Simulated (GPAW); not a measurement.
# Optical spectrum of SrCl2, level by level

How far do the settings move the optical read-outs of SrCl2?

Method: DFT, LDA, plane-wave PAW (GPAW data sets), scalar-relativistic, RPA, optical limit, in GPAW 26.7.0.

## 1. The structure

Symmetry: Fm-3m, No. 225, cubic system. Conventional cell: a = 6.977 Å, b = 6.977 Å, c = 6.977 Å, α = 90.00°, β = 90.00°, γ = 90.00°. Nearest to Sr lie 8 Cl at 3.02 Å. Cl has 4 Sr at 3.02 Å nearest. Farther neighbours and most contacts between anions are not listed.

## 2. Ground state

The self-consistent density comes first; it also tells whether there is a gap, which decides the occupations and the need for a Drude term.

This step: DFT, LDA, plane-wave PAW (GPAW data sets), scalar-relativistic, ground state (GPAW 26.7.0).

gs.py reads:

```python
from ase import Atoms
from ase.dft.bandgap import bandgap
from gpaw import GPAW, PW, FermiDirac

atoms = Atoms(['Sr', 'Cl', 'Cl'],
              cell=[[0.00000000, 3.48835000, 3.48835000],
                    [3.48835000, 0.00000000, 3.48835000],
                    [3.48835000, 3.48835000, 0.00000000]],
              scaled_positions=[[0.00000000, 0.00000000, 0.00000000],
                                [0.75000000, 0.75000000, 0.75000000],
                                [0.25000000, 0.25000000, 0.25000000]],
              pbc=[True, True, True])
atoms.calc = GPAW(mode=PW(500), xc='LDA', kpts={'size': (6, 6, 6), 'gamma': True},
                  occupations=FermiDirac(0.05), maxiter=150, txt='gs.txt')
print('energy (eV)', atoms.get_potential_energy())
print('Fermi level (eV)', atoms.calc.get_fermi_level())
print('valence electrons', atoms.calc.get_number_of_electrons())
print('gap (eV)', bandgap(atoms.calc, output=None)[0])
print('direct gap (eV)', bandgap(atoms.calc, direct=True, output=None)[0])
atoms.calc.write('gs.gpw')
```

Command:

```
$ OMP_NUM_THREADS=1 python gs.py
```

Numbers of over 12 decimals in the logs are rounded to 6 here.

Output:

```text
__  _  _
 | _ |_)|_||  |
 |__||  | ||/\| - 26.7.0

Versions:
  Python: 3.12.14
  ASE:    3.29.0
  Numpy:  2.5.5
  Scipy:  1.18.1
  Libxc:  7.0.0

Input parameters:
  mode=PW(ecut=500.0),
  kpts=MonkhorstPack(size=(6, 6, 6), gamma=True),
  maxiter=150,
  occupations=Occupations(name='fermi-dirac', width=0.05, fixmagmom=False),
  xc=XC(name='LDA')

Diagonalizing LCAO Hamiltonian
Converting LCAO to pw mode

[...]
|         11 |         1.092 |     2.000 |
|         12 |         6.320 |     0.000 |

Gap: 4.883 eV
Transition (v -> c):
  (s=0, k=12, n=11, [0.50, 0.50, 0.00]) -> (s=0, k=0, n=12, [0.00, 0.00, 0.00])
Direct/indirect transitions are different
Direct gap: 5.167 eV
Transition at: (s=0, k=12, n=11, [0.50, 0.50, 0.00])

--- standard output ---
energy (eV) -14.053818
Fermi level (eV) 3.542436
valence electrons 24.0
gap (eV) 4.882766
direct gap (eV) 5.167210
[key lines of the parts left out:]
Converged in 8 steps
Free energy:     -14.053818
dipole moment: (-27.322163, -27.322163, -27.322163)  # |e|*Ang
```

Wall time 7.9 s (1 thread of Arm Neoverse V2, shared host); peak memory 0.15 GiB.

Read-outs, printed or worked out from the files:

```
energy                 : -14.05 eV
Fermi energy           : 3.542 eV
gap on the k-mesh      : 4.883 eV
direct gap on the mesh : 5.167 eV
electrons              : 24
```

There is a gap, 4.88 eV on this mesh (points off the mesh can give less), so no carriers' term is needed.

## 3. Bands for the response

The response needs many more empty bands than the density does.

This step: DFT, LDA, plane-wave PAW (GPAW data sets), scalar-relativistic, bands at fixed density (GPAW 26.7.0).

nscf.py reads:

```python
from ase.dft.bandgap import bandgap
from gpaw import GPAW, FermiDirac

calc = GPAW('gs.gpw').fixed_density(kpts={'size': (8, 8, 8), 'gamma': True}, nbands=31, convergence={'bands': 25},
                                    occupations=FermiDirac(0.001), txt='nscf.txt')
print('gap (eV)', bandgap(calc, output=None)[0])
print('direct gap (eV)', bandgap(calc, direct=True, output=None)[0])
calc.write('full.gpw', mode='all')
```

Command:

```
$ OMP_NUM_THREADS=1 python nscf.py
```

Output:

```text
Diagonalizing LCAO Hamiltonian
Converting LCAO to pw mode
convergence criteria:
- Maximum integral of absolute [eigenst]ate change: 4e-08 eV^2 / valence electron
maximum number of iterations: 150

SCF iterations
|iter     |      energy | eigst |  dens |
|iter:   1||             | +2.68 |       |
|iter:   2||             | +1.17 |       |
|iter:   3||             | -0.26 |       |
[...]
|iter:   8||             | -6.20 |       |
|iter:   9||             | -7.23 |       |
|iter:  10||             | -7.79c|       |
SCF steps: 10
  __  _  _
 | _ |_)|_||  |
 |__||  | ||/\| - 26.7.0

Versions:
  Python: 3.12.14
  ASE:    3.29.0
  Numpy:  2.5.5
  Scipy:  1.18.1
  Libxc:  7.0.0

Input parameters:
  mode=PW(ecut=500.0),
  convergence={'bands': 25},
  gpts=array([27, 27, 27]),
  kpts=MonkhorstPack(size=(8, 8, 8), gamma=True),
  maxiter=150,
  nbands=31,
  occupations=Occupations(name='fermi-dirac', width=0.001, fixmagmom=False),
  parallel={},
  xc=XC(name='LDA')

--- standard output ---
gap (eV) 4.882766
direct gap (eV) 5.167210
```

Wall time 34 s (1 thread); peak memory 0.2 GiB.

## 4. Dielectric function, RPA

Transitions between filled and empty bands, summed over the zone, give the optical response, so mesh, band count and broadening shape it.

The induced potential is part of this response.

This step: DFT, LDA, plane-wave PAW (GPAW data sets), scalar-relativistic, RPA, optical limit (GPAW 26.7.0).

df.py reads:

```python
from gpaw.response.df import DielectricFunction

df = DielectricFunction('full.gpw', frequencies={'type': 'nonlinear', 'domega0': 0.03, 'omega2': 8},
                        ecut=30,
                        eta=0.2,
                        nbands=25,
                        txt='df.txt')
for direction in ['x']:
    df.get_dielectric_function(xc='RPA', direction=direction, filename=f'df_{direction}.csv')
```

Command:

```
$ OMP_NUM_THREADS=1 python df.py
```

Output:

```text
Using integrator: PointIntegrator
NonLinearFrequencyDescriptor(from 0.000 to 49.462 eV, 464 points)
Nonperiodic BCs:  [False False False]
Using integrator: PointIntegrator
NonLinearFrequencyDescriptor(from 0.000 to 49.462 eV, 464 points)
Nonperiodic BCs:  [False False False]

Calculating chi0 body with:
    Ground state adapter containing:
    Number of spins: 1
    Number of kpoints: 512
    Number of irreducible kpoints: 29
    Number of completely occupied states: 12
    Number of partially occupied states: 12

    Linear response parametrization:
    q_c: [0.0, 0.0, 0.0]
[...]
Calculating chi0 optical extensions with:
    Ground state adapter containing:
    Number of spins: 1
    Number of kpoints: 512
    Number of irreducible kpoints: 29
    Number of completely occupied states: 12
    Number of partially occupied states: 12

    Linear response parametrization:
    Number of frequency points: 464
    Planewave cutoff: 30.0
    Number of bands: 25
    Number of planewaves: 27
    Broadening (eta): 0.2
Integrating chi0 head and wings.

Symmetries of q_c:
    Direct symmetries (Uq -> q): 48
    Indirect symmetries (TUq -> q): 0
In total 48 allowed symmetries.

29 groups of equivalent kpoints. 94.3359375% reduction.

Integral kind: spectral function wings
```

Run time: 6.7 s. Hardware: 1 thread; peak memory 0.22 GiB.

Numbers from this step:

| Quantity | Value |
| --- | --- |
| electronic dielectric constant ε∞, mean over x, y and z (by symmetry where fewer were run) | 2.829 |
| main peak of Im epsilon, first axis | 7.375 eV |

Values under the direct gap are tails of Lorentzian lines. Im ε, E ∥ x against photon energy; read off at these points:

| photon energy (eV) | Im ε, E ∥ x |
| --- | --- |
| 0.00 | 0 |
| 0.50 | 0.00461 |
| 1.00 | 0.00946 |
| 1.50 | 0.0148 |
| 2.00 | 0.0210 |
| 2.50 | 0.0286 |
| 3.00 | 0.0385 |
| 3.50 | 0.0521 |
| 4.00 | 0.0728 |
| 4.50 | 0.109 |
| 5.00 | 0.205 |
| 5.50 | 0.563 |
| 6.00 | 1.06 |
| 6.50 | 1.76 |
| 7.00 | 3.17 |
| 7.38 | 4.67 |
| 7.50 | 4.57 |
| 8.00 | 4.10 |
| 8.50 | 3.23 |
| 9.00 | 2.69 |
| 9.50 | 2.88 |
| 10.00 | 2.49 |
| 10.50 | 1.75 |

The Im ε, E ∥ x has its highest peak at 7.38 eV. 

## 5. Bootstrap kernel with scissors of 1 eV

A long-range kernel whose strength is iterated with ε.

This step: DFT, LDA, plane-wave PAW (GPAW data sets), scalar-relativistic, linear-response TDDFT with the bootstrap kernel, optical limit (GPAW 26.7.0).

df.py, as its differences from that of step 4:

```diff
@@ -6,4 +6,5 @@
                         nbands=25,
+                        eshift=1,
                         txt='df.txt')
 for direction in ['x']:
-    df.get_dielectric_function(xc='RPA', direction=direction, filename=f'df_{direction}.csv')
+    df.get_dielectric_function(xc='Bootstrap', direction=direction, filename=f'df_{direction}.csv')
```

Command:

```
$ OMP_NUM_THREADS=1 python df.py
```

Output:

```text
Using integrator: PointIntegrator
NonLinearFrequencyDescriptor(from 0.000 to 49.462 eV, 464 points)
Nonperiodic BCs:  [False False False]
Using integrator: PointIntegrator
NonLinearFrequencyDescriptor(from 0.000 to 49.462 eV, 464 points)
Nonperiodic BCs:  [False False False]

Calculating chi0 body with:
    Ground state adapter containing:
    Number of spins: 1
    Number of kpoints: 512
    Number of irreducible kpoints: 29
    Number of completely occupied states: 12
    Number of partially occupied states: 12

    Linear response parametrization:
    q_c: [0.0, 0.0, 0.0]
[...]
Calculating chi0 optical extensions with:
    Ground state adapter containing:
    Number of spins: 1
    Number of kpoints: 512
    Number of irreducible kpoints: 29
    Number of completely occupied states: 12
    Number of partially occupied states: 12

    Linear response parametrization:
    Number of frequency points: 464
    Planewave cutoff: 30.0
    Number of bands: 25
    Number of planewaves: 27
    Broadening (eta): 0.2
Integrating chi0 head and wings.

Symmetries of q_c:
    Direct symmetries (Uq -> q): 48
    Indirect symmetries (TUq -> q): 0
In total 48 allowed symmetries.

29 groups of equivalent kpoints. 94.3359375% reduction.

Integral kind: spectral function wings
```

Wall time 6.7 s (1 thread); peak memory 0.22 GiB.

Read-outs, printed or worked out from the files:

```
electronic dielectric constant ε∞, mean over x, y and z (by symmetry where fewer were run) : 3.304
main peak of Im epsilon, first axis                                                        : 7.751 eV
```

The runs together. Table of Im ε by photon energy; read off at these points:

| photon energy (eV) | base run | bootstrap kernel with scissors of 1 eV |
| --- | --- | --- |
| 0.000 | 0 | 0 |
| 0.250 | 0.00229 | 0.00306 |
| 0.500 | 0.00461 | 0.00616 |
| 0.750 | 0.00699 | 0.00933 |
| 1.000 | 0.00946 | 0.0126 |
| 1.250 | 0.0121 | 0.0161 |
| 1.500 | 0.0148 | 0.0197 |
| 1.750 | 0.0178 | 0.0236 |
| 2.000 | 0.0210 | 0.0279 |
| 2.250 | 0.0246 | 0.0326 |
| 2.500 | 0.0286 | 0.0378 |
| 2.750 | 0.0332 | 0.0436 |
| 3.000 | 0.0385 | 0.0503 |
| 3.250 | 0.0447 | 0.0580 |
| 3.500 | 0.0521 | 0.0670 |
| 3.750 | 0.0612 | 0.0776 |
| 4.000 | 0.0728 | 0.0905 |
| 4.250 | 0.0880 | 0.106 |
| 4.500 | 0.109 | 0.127 |
| 4.750 | 0.142 | 0.153 |
| 5.000 | 0.205 | 0.188 |
| 5.250 | 0.328 | 0.237 |
| 5.500 | 0.563 | 0.311 |
| 5.750 | 0.897 | 0.436 |
| 6.000 | 1.06 | 0.695 |
| 6.250 | 1.54 | 1.25 |
| 6.500 | 1.76 | 2.51 |
| 6.750 | 2.37 | 3.83 |
| 7.000 | 3.17 | 5.17 |
| 7.250 | 4.44 | 7.16 |
| 7.381 | 4.67 | 7.18 |
| 7.500 | 4.57 | 7.56 |
| 7.750 | 4.49 | 9.14 |
| 8.000 | 4.10 | 8.67 |
| 8.250 | 3.78 | 6.46 |
| 8.500 | 3.23 | 4.84 |
| 8.750 | 2.79 | 4.10 |
| 9.000 | 2.69 | 3.43 |
| 9.250 | 2.88 | 3.01 |
| 9.500 | 2.88 | 2.62 |
| 9.750 | 2.77 | 2.40 |
| 10.000 | 2.49 | 2.57 |
| 10.250 | 2.05 | 2.63 |
| 10.500 | 1.75 | 2.40 |

ε∞ goes from 2.83 to 3.30 and the main peak goes from 7.38 to 7.75 eV, at about the same cost with the bands' step included (this step alone took 6.7 s, against 6.7 s). Kernel and scissors change together here, so their effects are mixed.

## 6. ALDA kernel

The adiabatic LDA kernel adds short-range exchange and correlation to the response; in crystals it binds no excitons.

This step: DFT, LDA, plane-wave PAW (GPAW data sets), scalar-relativistic, linear-response TDDFT with the ALDA kernel, optical limit (GPAW 26.7.0).

df.py reads:

```python
from gpaw.response.df import DielectricFunction

df = DielectricFunction('full.gpw', frequencies={'type': 'nonlinear', 'domega0': 0.03, 'omega2': 8},
                        ecut=30,
                        eta=0.2,
                        nbands=25,
                        txt='df.txt')
for direction in ['x']:
    df.get_dielectric_function(xc='ALDA', direction=direction, filename=f'df_{direction}.csv')
```

Command:

```
$ OMP_NUM_THREADS=1 python df.py
```

Output:

```text
Using integrator: PointIntegrator
NonLinearFrequencyDescriptor(from 0.000 to 49.462 eV, 464 points)
Nonperiodic BCs:  [False False False]
Using integrator: PointIntegrator
NonLinearFrequencyDescriptor(from 0.000 to 49.462 eV, 464 points)
Nonperiodic BCs:  [False False False]

Calculating chi0 body with:
    Ground state adapter containing:
    Number of spins: 1
    Number of kpoints: 512
    Number of irreducible kpoints: 29
    Number of completely occupied states: 12
    Number of partially occupied states: 12

    Linear response parametrization:
    q_c: [0.0, 0.0, 0.0]
[...]
Calculating chi0 optical extensions with:
    Ground state adapter containing:
    Number of spins: 1
    Number of kpoints: 512
    Number of irreducible kpoints: 29
    Number of completely occupied states: 12
    Number of partially occupied states: 12

    Linear response parametrization:
    Number of frequency points: 464
    Planewave cutoff: 30.0
    Number of bands: 25
    Number of planewaves: 27
    Broadening (eta): 0.2
Integrating chi0 head and wings.

Symmetries of q_c:
    Direct symmetries (Uq -> q): 48
    Indirect symmetries (TUq -> q): 0
In total 48 allowed symmetries.

29 groups of equivalent kpoints. 94.3359375% reduction.

Integral kind: spectral function wings
```

The job ended after 8 s (1 thread; peak memory 0.46 GiB).

Read-outs, printed or worked out from the files:

| Item | Value |
| --- | --- |
| electronic dielectric constant ε∞, mean over x, y and z (by symmetry where fewer were run) | 2.954 |
| main peak of Im epsilon, first axis | 7.361 eV |

The runs together. The Im ε by photon energy; read off at these points:

| photon energy (eV) | base run | ALDA kernel |
| --- | --- | --- |
| 0.00 | 0 | 0 |
| 0.50 | 0.00461 | 0.00497 |
| 1.00 | 0.00946 | 0.0102 |
| 1.50 | 0.0148 | 0.0160 |
| 2.00 | 0.0210 | 0.0227 |
| 2.50 | 0.0286 | 0.0308 |
| 3.00 | 0.0385 | 0.0414 |
| 3.50 | 0.0521 | 0.0560 |
| 4.00 | 0.0728 | 0.0780 |
| 4.50 | 0.109 | 0.116 |
| 5.00 | 0.205 | 0.215 |
| 5.50 | 0.563 | 0.579 |
| 6.00 | 1.06 | 1.10 |
| 6.50 | 1.76 | 1.88 |
| 7.00 | 3.17 | 3.50 |
| 7.38 | 4.67 | 5.15 |
| 7.50 | 4.57 | 4.99 |
| 8.00 | 4.10 | 4.35 |
| 8.50 | 3.23 | 3.39 |
| 9.00 | 2.69 | 2.90 |
| 9.50 | 2.88 | 3.15 |
| 10.00 | 2.49 | 2.65 |
| 10.50 | 1.75 | 1.96 |

ε∞ goes from 2.83 to 2.95 and the main peak hardly moves (7.375 to 7.361 eV), at about the same cost with the bands' step included (this step alone took 8 s, against 6.7 s).

## 7. Long-range kernel, α = 0.2 with scissors of 0.5 eV

A model kernel that shifts strength to the edge, as excitons do.

This step: DFT, LDA, plane-wave PAW (GPAW data sets), scalar-relativistic, linear-response TDDFT with the long-range kernel, α = 0.2, optical limit (GPAW 26.7.0).

df.py, as its differences from that of step 6:

```diff
@@ -6,4 +6,5 @@
                         nbands=25,
+                        eshift=0.5,
                         txt='df.txt')
 for direction in ['x']:
-    df.get_dielectric_function(xc='ALDA', direction=direction, filename=f'df_{direction}.csv')
+    df.get_dielectric_function(xc='LR0.2', direction=direction, filename=f'df_{direction}.csv')
```

Command:

```
$ OMP_NUM_THREADS=1 python df.py
```

Output:

```text
Using integrator: PointIntegrator
NonLinearFrequencyDescriptor(from 0.000 to 49.462 eV, 464 points)
Nonperiodic BCs:  [False False False]
Using integrator: PointIntegrator
NonLinearFrequencyDescriptor(from 0.000 to 49.462 eV, 464 points)
Nonperiodic BCs:  [False False False]

Calculating chi0 body with:
    Ground state adapter containing:
    Number of spins: 1
    Number of kpoints: 512
    Number of irreducible kpoints: 29
    Number of completely occupied states: 12
    Number of partially occupied states: 12

    Linear response parametrization:
    q_c: [0.0, 0.0, 0.0]
[...]
Calculating chi0 optical extensions with:
    Ground state adapter containing:
    Number of spins: 1
    Number of kpoints: 512
    Number of irreducible kpoints: 29
    Number of completely occupied states: 12
    Number of partially occupied states: 12

    Linear response parametrization:
    Number of frequency points: 464
    Planewave cutoff: 30.0
    Number of bands: 25
    Number of planewaves: 27
    Broadening (eta): 0.2
Integrating chi0 head and wings.

Symmetries of q_c:
    Direct symmetries (Uq -> q): 48
    Indirect symmetries (TUq -> q): 0
In total 48 allowed symmetries.

29 groups of equivalent kpoints. 94.3359375% reduction.

Integral kind: spectral function wings
```

It took 6.8 s on 1 thread; peak memory 0.22 GiB.

Numbers from this step:

```
electronic dielectric constant ε∞, mean over x, y and z (by symmetry where fewer were run) : 2.796
main peak of Im epsilon, first axis                                                        : 7.842 eV
```

The runs together. The Im ε by photon energy; read off at these points:

| photon energy (eV) | base run | long-range kernel, α = 0.2 with scissors of 0.5 eV |
| --- | --- | --- |
| 0.000 | 0 | 0 |
| 0.250 | 0.00229 | 0.00203 |
| 0.500 | 0.00461 | 0.00408 |
| 0.750 | 0.00699 | 0.00618 |
| 1.000 | 0.00946 | 0.00835 |
| 1.250 | 0.0121 | 0.0106 |
| 1.500 | 0.0148 | 0.0130 |
| 1.750 | 0.0178 | 0.0156 |
| 2.000 | 0.0210 | 0.0183 |
| 2.250 | 0.0246 | 0.0213 |
| 2.500 | 0.0286 | 0.0246 |
| 2.750 | 0.0332 | 0.0284 |
| 3.000 | 0.0385 | 0.0326 |
| 3.250 | 0.0447 | 0.0374 |
| 3.500 | 0.0521 | 0.0430 |
| 3.750 | 0.0612 | 0.0496 |
| 4.000 | 0.0728 | 0.0576 |
| 4.250 | 0.0880 | 0.0675 |
| 4.500 | 0.109 | 0.0801 |
| 4.750 | 0.142 | 0.0968 |
| 5.000 | 0.205 | 0.120 |
| 5.250 | 0.328 | 0.157 |
| 5.500 | 0.563 | 0.227 |
| 5.750 | 0.897 | 0.364 |
| 6.000 | 1.06 | 0.631 |
| 6.250 | 1.54 | 1.01 |
| 6.500 | 1.76 | 1.20 |
| 6.750 | 2.37 | 1.75 |
| 7.000 | 3.17 | 2.00 |
| 7.250 | 4.44 | 2.72 |
| 7.381 | 4.67 | 3.15 |
| 7.500 | 4.57 | 3.63 |
| 7.750 | 4.49 | 4.96 |
| 7.847 | 4.40 | 5.11 |
| 8.000 | 4.10 | 4.90 |
| 8.250 | 3.78 | 4.69 |
| 8.500 | 3.23 | 4.19 |
| 8.750 | 2.79 | 3.82 |
| 9.000 | 2.69 | 3.24 |
| 9.250 | 2.88 | 2.80 |
| 9.500 | 2.88 | 2.72 |
| 9.750 | 2.77 | 2.91 |
| 10.000 | 2.49 | 2.88 |
| 10.250 | 2.05 | 2.76 |
| 10.500 | 1.75 | 2.45 |

ε∞ goes from 2.83 to 2.80 and the main peak goes from 7.38 to 7.84 eV, at about the same cost with the bands' step included (this step alone took 6.8 s, against 6.7 s). Kernel and scissors change together here, so their effects are mixed.

## 8. Cost and result

Times include the step that made the bands; memory is that of the last step alone.

Times are for 1 thread of Arm Neoverse V2, shared host. The series side by side:

| no. | run | electronic dielectric constant ε∞, mean over x, y and z (by symmetry where fewer were run) | main peak of Im epsilon, first axis (eV) | time | memory (GiB) |
| --- | --- | --- | --- | --- | --- |
| 1 | dielectric function, RPA | 2.829 | 7.375 | 40 s | 0.22 |
| 2 | bootstrap kernel with scissors of 1 eV | 3.304 | 7.751 | 40 s | 0.22 |
| 3 | ALDA kernel | 2.954 | 7.361 | 42 s | 0.46 |
| 4 | long-range kernel, α = 0.2 with scissors of 0.5 eV | 2.796 | 7.842 | 41 s | 0.22 |

## 9. Summary of results

```yaml
electronic_dielectric_constant_eps_infinity_mean_over_x_y_and_z_by_symmetry_where_fewer_were_run_rpa: 2.83
main_peak_of_im_epsilon_first_axis: 7.38 eV
```

In words: ε∞ moves most in “bootstrap kernel with scissors of 1 eV” (+17 %), “ALDA kernel” (+4 %) and “long-range kernel, α = 0.2 with scissors of 0.5 eV” (-1 %). On the mesh the gap is 4.88 eV and the least direct gap 5.17 eV, so on this mesh the band edges lie at different points. Across the runs of step 8 the electronic dielectric constant ε∞, mean over x, y and z (by symmetry where fewer were run) runs from 2.80 (long-range kernel, α = 0.2 with scissors of 0.5 eV) to 3.30 (bootstrap kernel with scissors of 1 eV). In the base spectrum excitons and phonon-assisted transitions are missing; LDA gaps are as a rule too small, which pulls the onset down and ε∞ up. Long-range and bootstrap kernels model the attraction of electron and hole only roughly. The sum runs over mesh points, so small or evenly spaced maxima can still be ripples of the mesh. The curves end at 11 eV, about where the summed bands run out.

[Machine, clock and banner lines and Python warnings are left out of the logs.]

[Logs are printed without paths, hosts, clocks, repeated set-up lines and the standing remarks that a program may print on its own settings, such as how far it seeks lower states.]

[Hosts, paths, dates, database ids (printed as entryN), source tags and the programs' standing remarks are cut or masked in the printed files.]
